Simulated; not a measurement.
**Si (Fd-3m): the host for defect calculations**

Aim: the runs on the perfect crystal Si (Fd-3m) that a defect calculation needs first.

Method: plane-wave PAW DFT, PBEsol; relaxation of the host's cell and atoms; PAW set soft_1, in the first sound run; inputs show where later runs differ.

## (1) Starting point

Symmetry: Fd-3m, No. 227, cubic system. The conventional cell has a = 5.444 Å, b = 5.444 Å, c = 5.444 Å, α = 90.00°, β = 90.00°, γ = 90.00°. Nearest to Si lie 4 Si at 2.36 Å.

## (2) Host cell relaxation

Lattice and positions are set free, within the symmetry that the program keeps.

Input file cell/input.yaml:

```yaml
crystal:
  lattice:
    - [0.0, 2.7218512, 2.7218512]
    - [2.7218512, 0.0, 2.7218512]
    - [2.7218512, 2.7218512, 0.0]
  atoms:
    - { symbol: Si, position: [0.75, 0.75, 0.75] }
    - { symbol: Si, position: [0.5, 0.5, 0.5] }
basis:
  ecutwfc: 420
  xc_grid: 2
hamiltonian:
  xc: pbesol
  pseudopotentials: { kind: paw, paw: { folder: soft_1 }, xc_functional: pbe }
kpoints:
  mp_grid: { grid: [9, 9, 9] }
scf:
  occupations: { method: fixed }
  max_iter: 100
relax:
  f_tol: 0.005
  max_steps: 60
  cell: {}
output:
  forces: true
  stress: true
checkpoint:
  write: "../cell.run"
  compress: false
  write_wavefunctions: false
  write_every: 100000
```

Launch:

```sh
> dft run input.yaml --threads 8 --pin off --max-ram 18841MiB --backend cpu --events-out ev --progress --plain --runs-dir out
```

Numbers of over 12 decimals in the logs are rounded to 6 here.

The log of the run:

```text
[... repeated set-up lines and file paths are left out, and long positions are rounded to six places ...]
Engine: dft, aarch64-unknown-linux-gnu
Pseudopotentials: kind: paw
Pseudopotential: Si, paw, valence charge 4, recommended cutoff 420 eV (normal), soft_1/Si.paw
Functional definition: PBEsol
  exchange = pbesol_x
  correlation = pbesol_c
Crystal: 2 atoms, lattice volume = 40.330 Å³
Basis set: ecut = 420 eV, 749 PW (Γ), exchange–correlation on 54×54×54 points (8 copies of the dense FFT grid, shifted against one another)
Bands: 8, of which v1, the nominal top of the filled ones, is band 4 counted from 1 (3 counted from 0)
Symmetry: 48 space group operations
Space group: Fd-3m (ITA 227), of the structure as read, at distance tolerance 3.4e-5 Å
k-points: 35 of 729
Non-local potential: Si, projectors of the file, l = 0: 2, l = 1: 2, l = 2: 1
PAW form: soft (Blöchl's): semilocal exchange-correlation on the pseudo side does not see the compensation charge
PAW frozen core: Si, regenerated for the run's functional, and the local potential with it (the file was generated under x = pbe(κ = 0.804, μ = 0.219515), c = pbe(β = 0.066725))
PAW one-centre angular grid: Si, 110 points (default); XC on 64 Gauss nodes
Initial density: superposition of atomic densities (chi_scale 0.1, normalization cell)
Initial wavefunctions: pseudopotential atomic-orbital guess
Functional: x = pbesol(κ = 0.804, μ = 0.123457), c = pbesol(β = 0.046)
SCF iter   1: F=—  HF=-1243.200216 eV  |F-HF|=—  |Δ(HF+E_count)|=         —  Δρ=4.55e-2  dr2=7.41e-1  ethr=3.10e-3  ⟨swp⟩=4.7  Hψ=2049  notcnv=0  defer=55
preconditioner: auto → none  [insulator: Δε(μ)=0.842 eV  Ē_g=9.530 eV  n_scr=8 (ndim 8)  ℏωp=16.5 eV  f_vac=0.000  ε∞_Penn≈4.0]
SCF iter   2: F=—  HF=-1243.014813 eV  |F-HF|=—  |Δ(HF+E_count)|=   1.85e-1  Δρ=1.96e-2  dr2=1.19e-1  ethr=3.10e-3  ⟨swp⟩=1.9  Hψ=625  notcnv=0  defer=62
SCF iter   3: F=—  HF=-1242.986175 eV  |F-HF|=—  |Δ(HF+E_count)|=   2.86e-2  Δρ=1.46e-3  dr2=5.48e-4  ethr=1.48e-3  ⟨swp⟩=1.9  Hψ=335  notcnv=0  defer=62
SCF iter   4: F=—  HF=-1242.986450 eV  |F-HF|=—  |Δ(HF+E_count)|=   2.76e-4  Δρ=2.42e-4  dr2=1.34e-5  ethr=6.85e-6  ⟨swp⟩=2.1  Hψ=479  notcnv=0  defer=64
SCF iter   5: F=—  HF=-1242.986451 eV  |F-HF|=—  |Δ(HF+E_count)|=   5.08e-7  Δρ=2.85e-5  dr2=3.48e-7  ethr=1.68e-7  ⟨swp⟩=2.3  Hψ=413  notcnv=0  defer=30
SCF iter   6: F=-1242.986451 eV  HF=-1242.986451 eV  |F-HF|=5.97e-10  |Δ(HF+E_count)|=   4.04e-8  Δρ=3.77e-6  dr2=6.03e-9  ethr=1.25e-9  ⟨swp⟩=4.3  Hψ=854  notcnv=0
SCF 1 converged in 6 iterations: F = -1242.986451 eV  dr2 = 6.03e-9
  greatest PAW one-centre occupation: 0.626 electrons in one spin orbital (limit 2), on the Si atom at site 1 (counted from 0), in its partial waves of l = 0
relax step   1: F+E_penalty+E_count = -1242.98645087 eV  Δ(F+E_penalty+E_count) = +0.000e0 eV  max|allowed force component| = 9.252e-18 eV/Å  Δτ_max = 0.0000 Å  P = -0.523 GPa  Ω = 40.330 Å³  (6 SCF iters, dr2 threshold 1.00e-7 eV, accepted)
[... the SCF cycles and remarks between the steps are left out from here to the last step ...]
relax step   2: F+E_penalty+E_count = -1242.98680482 eV  Δ(F+E_penalty+E_count) = -3.540e-4 eV  max|allowed force component| = 3.701e-17 eV/Å  Δτ_max = 0.0000 Å  P = -0.123 GPa  Ω = 40.156 Å³  energy of the carried Pulay correction = +3.153e-6 eV  (3 SCF iters, dr2 threshold 2.00e-7 eV, accepted)
relax step   3: F+E_penalty+E_count = -1242.98682611 eV  Δ(F+E_penalty+E_count) = -2.128e-5 eV  max|allowed force component| = 4.163e-17 eV/Å  Δτ_max = 0.0000 Å  P = +0.001 GPa  Ω = 40.103 Å³  energy of the carried Pulay correction = +4.122e-6 eV  (3 SCF iters, dr2 threshold 3.79e-8 eV, accepted)
Initial wavefunctions: pseudopotential atomic-orbital guess (no wavefunctions were taken with the density)
iter 1 solved again at ethr=9.06e-8 eV; its pass at ethr=3.10e-3 eV (dr2=7.25e-6 eV) is discarded
SCF iter   1: F=—  HF=-1242.986822 eV  |F-HF|=—  |Δ(HF+E_count)|=         —  Δρ=3.55e-6  dr2=3.53e-9  ethr=9.06e-8  ⟨swp⟩=3.1  Hψ=2923  notcnv=0  defer=63
SCF iter   2: F=—  HF=-1242.986822 eV  |F-HF|=—  |Δ(HF+E_count)|=   1.81e-7  Δρ=1.97e-6  dr2=1.08e-9  ethr=4.41e-11  ⟨swp⟩=2.3  Hψ=436  notcnv=0  defer=48
SCF iter   3: F=-1242.986822 eV  HF=-1242.986822 eV  |F-HF|=2.05e-12  |Δ(HF+E_count)|=  6.82e-10  Δρ=2.33e-7  dr2=1.11e-11  ethr=1.00e-12  ⟨swp⟩=5.1  Hψ=1315  notcnv=0
SCF 4 converged in 3 iterations: F = -1242.986822 eV  dr2 = 1.11e-11
relax step   4: F+E_penalty+E_count = -1242.98682221 eV  Δ(F+E_penalty+E_count) = +3.898e-6 eV  max|allowed force component| = 6.881e-17 eV/Å  Δτ_max = 0.0000 Å  P = +0.001 GPa  Ω = 40.103 Å³  stress off target by 1.16e-3 GPa  SCF on the basis re-selected at this cell (its energy is not comparable with the rows above)  (3 SCF iters)
basis re-selected at this cell: Δ(F+E_penalty+E_count) = +3.898e-6 eV, ΔP = +0.000 GPa vs the last step (what re-selecting the basis moved, of the pressure what is left beyond the Pulay correction that the steps carried, after the strain that the cell walked [...]
SCF converged after 3 iterations
Free energy (F): -1242.986822 eV
Harris-Foulkes:  -1242.986822 eV  (|F-HF|=2.05e-12)
Internal energy: -1242.986822 eV  (E = F + TS)
E sigma→0 (E₀):  -1242.986822 eV
Fermi energy:    6.156956 eV
--- Per-component energies (eV) ---
  E_band       = 8.591815
  E_kinetic    = 80.988290
  E_local      = -48.891086  (includes V_loc(G=0)·N_el)
  E_nonlocal   = 45.841794
  E_hartree    = 14.658545
  E_xc         = -111.719261
  E_vxc        = -95.461596  (∫ρ·V_xc dr)
  E_paw        = -995.513296  (= ΣΔE_a)
  E_vpaw       = -3.202753  (= ΣTr[D̂ρ^β])
  E_aug_tail   = 0.000075  (compensation charges beyond the density's cutoff)
  E_ewald      = -228.415006
  E_core_change = 0.063121  (= ΣΔE_core)
  E_smearing   = -0.000000  (= −TS)
  E_closure    = 0.000000  (closes the sum)
  Σ components = -1242.986822   (vs F -1242.986822, Δ=0.00e0)
--- Forces (eV/Å), atoms counted from 1 ---
  atom   1  Si    -0.00000000    -0.00000000     0.00000000
  atom   2  Si     0.00000000     0.00000000    -0.00000000
  max |Σ_I F_I| component: 5.55e-17 eV/Å
--- Stress (GPa, compression-positive) ---
        0.001159      -0.000000      -0.000000
       -0.000000       0.001159      -0.000000
        0.000000      -0.000000       0.001159
  P = ⅓ Tr σ = 0.0012 GPa (0.012 kbar)
--- Relaxed structure (3 steps of the walk, 3 accepted, 1 SCFs on fresh bases) ---
  F+E_penalty+E_count = -1242.98682221 eV   max|allowed force component| = 6.881e-17 eV/Å   (the final SCF, on the basis selected at the relaxed cell)
  cell:  # Å, volume = 40.1027 Å³
    - [0, 2.716739, 2.716739]
    - [2.716739, 0, 2.716739]
    - [2.716739, 2.716739, 0]
  atoms:
    - { symbol: Si, position: [0.75, 0.75, 0.75] }
    - { symbol: Si, position: [0.5, 0.5, 0.5] }
```

Run time: 1 s. Hardware: 8 threads of Arm Neoverse V2, shared host; peak memory 0.28 GiB.

Step by step:

```
step  energy less that of the first step (eV)  largest force component (eV/Å)  pressure (GPa)  volume (Å³)
   1                                   0.0000                          0.0000           -0.52        40.33
   2                                  -0.0004                          0.0000           -0.12        40.16
   3                                  -0.0004                          0.0000            0.00        40.10
  4*                                  -0.0004                          0.0000            0.00        40.10
```

Relaxation steps marked * repeat the geometry before them on a plane-wave basis chosen anew for their cell, so energy and pressure can jump there.

Forces are held to the 48 operations that the run works with; a distortion that breaks them can't arise in this run.

```
conventional cell, symmetrised  before  after  change
                         a (Å)   5.444  5.433  -0.2 %
                         b (Å)   5.444  5.433  -0.2 %
                         c (Å)   5.444  5.433  -0.2 %
              volume (Å³/atom)   20.16  20.05  -0.6 %
```

Final coordinates:

```xyz
2
Lattice="0.0000 2.7167 2.7167 2.7167 0.0000 2.7167 2.7167 2.7167 0.0000" Properties=species:S:1:pos:R:3 pbc="T T T"
Si    4.0751    4.0751    4.0751
Si    2.7167    2.7167    2.7167
```

This step gave:

* pressure: 0.001159 GPa

## (3) Dielectric tensors of the host

The response to a uniform electric field gives the electronic dielectric tensor.

This step: plane-wave PAW DFPT, PBEsol; dielectric tensors, Born charges and zone-centre modes of the host; PAW set soft_1.

Input file eps/input.yaml:

```yaml
crystal:
  lattice:
    - [0.0, 2.7167385685, 2.7167385685]
    - [2.7167385685, 0.0, 2.7167385685]
    - [2.7167385685, 2.7167385685, 0.0]
  atoms:
    - { symbol: Si, position: [0.75, 0.75, 0.75] }
    - { symbol: Si, position: [0.5, 0.5, 0.5] }
basis:
  ecutwfc: 420
hamiltonian:
  xc: pbesol
  pseudopotentials: { kind: paw, paw: { folder: soft_1 }, xc_functional: pbe }
kpoints:
  mp_grid: { grid: [8, 8, 8] }
scf:
  occupations: { method: fixed }
  max_iter: 100
phonons:
  method: dfpt
  dielectric: true
  rigid_motions: translations
```

The log of the run:

```text
[...]
Crystal: 2 atoms, lattice volume = 40.103 Å³
Basis set: ecut = 420 eV, 749 PW (Γ), exchange–correlation on 64×64×64 points (8 copies of the dense FFT grid, shifted against one another)
Bands: 8, of which v1, the nominal top of the filled ones, is band 4 counted from 1 (3 counted from 0)
Symmetry: 48 space group operations
k-points: 95 of 512 (irreducible under 4 space group operations, time reversal used)
[...]
SCF iter   1: F=—  HF=-1243.202028 eV  |F-HF|=—  |Δ(HF+E_count)|=         —  Δρ=4.58e-2  dr2=7.50e-1  ethr=3.10e-3  ⟨swp⟩=4.7  Hψ=5564  notcnv=0  defer=157
[...]
SCF iter   7: F=-1242.984386 eV  HF=-1242.984386 eV  |F-HF|=6.82e-13  |Δ(HF+E_count)|=  6.07e-10  Δρ=1.10e-7  dr2=7.83e-12  ethr=1.25e-12  ⟨swp⟩=9.2  Hψ=5627  notcnv=0
SCF 1 converged in 7 iterations: F = -1242.984386 eV  dr2 = 7.83e-12
[...]
NSCF: frozen V_eff on 66 k-points
DFPT response loops at Γ: preconditioner auto → none (the input reference at scf.mixing.eps_inf says where Resta's filter doesn't serve); β = 0.50; Broyden in place of MSR1
── the response to a field inside a basis, on 8×8×8 k-points: an SCF that follows is theirs, and a resumed run solves both again ──
Bands: 5, of which v1, the nominal top of the filled ones, is band 4 counted from 1 (3 counted from 0)
k-points: 60 of 512 (irreducible under 12 space group operations)
[...]
Eigensolver: Dense (60 Hₖ)
SCF iter   1: F=—  HF=-1242.988153 eV  |F-HF|=—  |Δ(HF+E_count)|=         —  Δρ=1.15e-4  dr2=6.42e-6  ethr=1.00e-1
[...]
SCF iter   3: F=-1242.988152 eV  HF=-1242.988152 eV  |F-HF|=4.84e-9  |Δ(HF+E_count)|=   5.75e-8  Δρ=5.35e-6  dr2=7.10e-9  ethr=1.03e-8
SCF 1 converged in 3 iterations: F = -1242.988152 eV  dr2 = 7.10e-9
[...]
WARN: field response: ε∞ stands inside a basis, on 8×8×8 points; [...]
SCF converged after 7 iterations
Free energy (F): -1242.984386 eV
[...]
Internal energy: -1242.984386 eV  (E = F + TS)
E sigma→0 (E₀):  -1242.984386 eV
Fermi energy:    6.157977 eV
[...]
--- Band table (eV; the first three rows and the last of 95) ---
[...]
[... further k-points left out ...]
--- Phonons (Γ-DFPT): 1 representative perturbation + reference, on 95 of 512 k-points (Σ response iterations 3) ---
  k mesh reduced under 4 symmetry operations, with k and −k counted as one. Each operation leaves every solved perturbation unchanged. A smaller set is not considered because the run solves the response to a homogeneous field
  ASR residual: 1.069e-5 → 0.000e0 eV/Å²; symmetrization residual: 2.435e-14 eV/Å²
  ASR residual per site (eV/Å²): 1.07e-5 1.07e-5
  Γ frequencies (cm⁻¹): 0.00 0.00 0.00 509.07 509.07 509.07
  ε∞ (high-frequency dielectric tensor):
       13.284028    -0.000000    -0.000000
       -0.000000    13.284028     0.000000
       -0.000000     0.000000    13.284028
  ε⁰ (static dielectric tensor: ions relaxed, cell fixed):
       13.284028    -0.000000    -0.000000
       -0.000000    13.284028     0.000000
       -0.000000     0.000000    13.284028
  ε⁰ − ε∞ (ionic part):
        0.000000     0.000000    -0.000000
        0.000000     0.000000     0.000000
       -0.000000     0.000000     0.000000
  softest optical mode at Γ: 509.07 cm⁻¹; the repairs (sum rule, projections) moved no ω² at Γ by more than (0.32 cm⁻¹)²
  Born effective charges Z* (e; rows j = field, columns β = displacement):
    site 0:
        -0.00000   -0.00000   -0.00000
        -0.00000    0.00000    0.00000
        -0.00000    0.00000    0.00000
    site 1:
         0.00000    0.00000    0.00000
         0.00000    0.00000   -0.00000
         0.00000   -0.00000   -0.00000
  Z* charge neutrality: 1.590e-3 e pre-enforcement
  solved inside a basis spanned on kpoints, on 8×8×8 k-points, its susceptibility summed on 12×12×12: ε∞ is read to err by 5.0e-2, Z* by 5.2e-3 e (field_mesh: kpoints solves on kpoints)
  optical modes at Γ without the LO–TO term, one row a degenerate level:
      ω (cm⁻¹)  modes    IR ((D/Å)²/amu)
        509.07      3             0.0000
  optical modes at Γ + LO–TO along q̂ = [1.0000, 0.0000, 0.0000]:
      ω (cm⁻¹)  modes    IR ((D/Å)²/amu)
        509.07      3             0.0000
  optical modes at Γ + LO–TO along q̂ = [0.0000, 1.0000, 0.0000]:
      ω (cm⁻¹)  modes    IR ((D/Å)²/amu)
        509.07      3             0.0000
  optical modes at Γ + LO–TO along q̂ = [0.0000, 0.0000, 1.0000]:
      ω (cm⁻¹)  modes    IR ((D/Å)²/amu)
        509.07      3             0.0000
```

The job ended after 2.6 s (8 threads; peak memory 0.41 GiB; 17 s of CPU time).

Reading the cycles: dr2 is the Hartree energy of the density residual (eV), the measure of convergence; HF is the Harris–Foulkes estimate of the energy, which meets the free energy F at convergence.

Electronic dielectric tensor:

```
13.28  0.00  0.00
 0.00 13.28  0.00
 0.00  0.00 13.28
```

Static dielectric tensor:

```
13.28  0.00  0.00
 0.00 13.28  0.00
 0.00  0.00 13.28
```

The electronic dielectric tensor is isotropic, 13.28. The static dielectric tensor is isotropic, 13.28.

## (4) Host on a dense mesh

This step: plane-wave PAW DFT, PBEsol; single point of the defect-free host, a test of the k-point sampling; PAW set soft_1.

Input file dense/input.yaml:

```yaml
crystal:
  lattice:
    - [0.0, 2.7167385685, 2.7167385685]
    - [2.7167385685, 0.0, 2.7167385685]
    - [2.7167385685, 2.7167385685, 0.0]
  atoms:
    - { symbol: Si, position: [0.75, 0.75, 0.75] }
    - { symbol: Si, position: [0.5, 0.5, 0.5] }
basis:
  ecutwfc: 420
  xc_grid: 2
hamiltonian:
  xc: pbesol
  pseudopotentials: { kind: paw, paw: { folder: soft_1 }, xc_functional: pbe }
kpoints:
  mp_grid: { grid: [9, 9, 9] }
scf:
  occupations: { method: fermi_dirac, width: 0.01 }
  max_iter: 100
  lower_state_search: "off"
checkpoint:
  write: "../dense.run"
  compress: false
  write_wavefunctions: false
  write_every: 100000
```

The log of the run:

```text
[...]
Crystal: 2 atoms, lattice volume = 40.103 Å³
Basis set: ecut = 420 eV, 749 PW (Γ), exchange–correlation on 54×54×54 points (8 copies of the dense FFT grid, shifted against one another)
Bands: 8, of which v1, the nominal top of the filled ones, is band 4 counted from 1 (3 counted from 0)
Symmetry: 48 space group operations
[...]
k-points: 35 of 729
[...]
SCF iter   1: F=—  HF=-1243.203737 eV  |F-HF|=—  |Δ(HF+E_count)|=         —  Δρ=4.58e-2  dr2=7.47e-1  ethr=3.10e-3  ⟨swp⟩=6.7  Hψ=2721  notcnv=0
[...]
SCF iter   6: F=-1242.986822 eV  HF=-1242.986822 eV  |F-HF|=3.48e-10  |Δ(HF+E_count)|=   3.24e-8  Δρ=3.53e-6  dr2=5.22e-9  ethr=1.25e-9  ⟨swp⟩=2.0  Hψ=560  notcnv=0
SCF 1 converged in 6 iterations: F = -1242.986822 eV  dr2 = 5.22e-9
[...]
SCF converged after 6 iterations
Free energy (F): -1242.986822 eV
[...]
Internal energy: -1242.986822 eV  (E = F + TS)
E sigma→0 (E₀):  -1242.986822 eV
Fermi energy:    6.390812 eV
[...]
```

Elapsed: 0.22 s, on 8 threads; peak memory 0.26 GiB; 0.79 s of CPU time.

(Continued in part 2 of 2.)

[Logs are printed without paths, hosts, clocks, repeated set-up lines and the standing remarks that a program may print on its own settings, such as how far it seeks lower states.]

[Hosts, paths, dates, database ids (printed as entryN), source tags and the programs' standing remarks are cut or masked in the printed files.]

[Runs of the host that timed out are not shown.]

[For some hosts the program warned that the k-mesh of the response run may be too coarse for force constants and the static dielectric constant; such warnings are not always shown.]
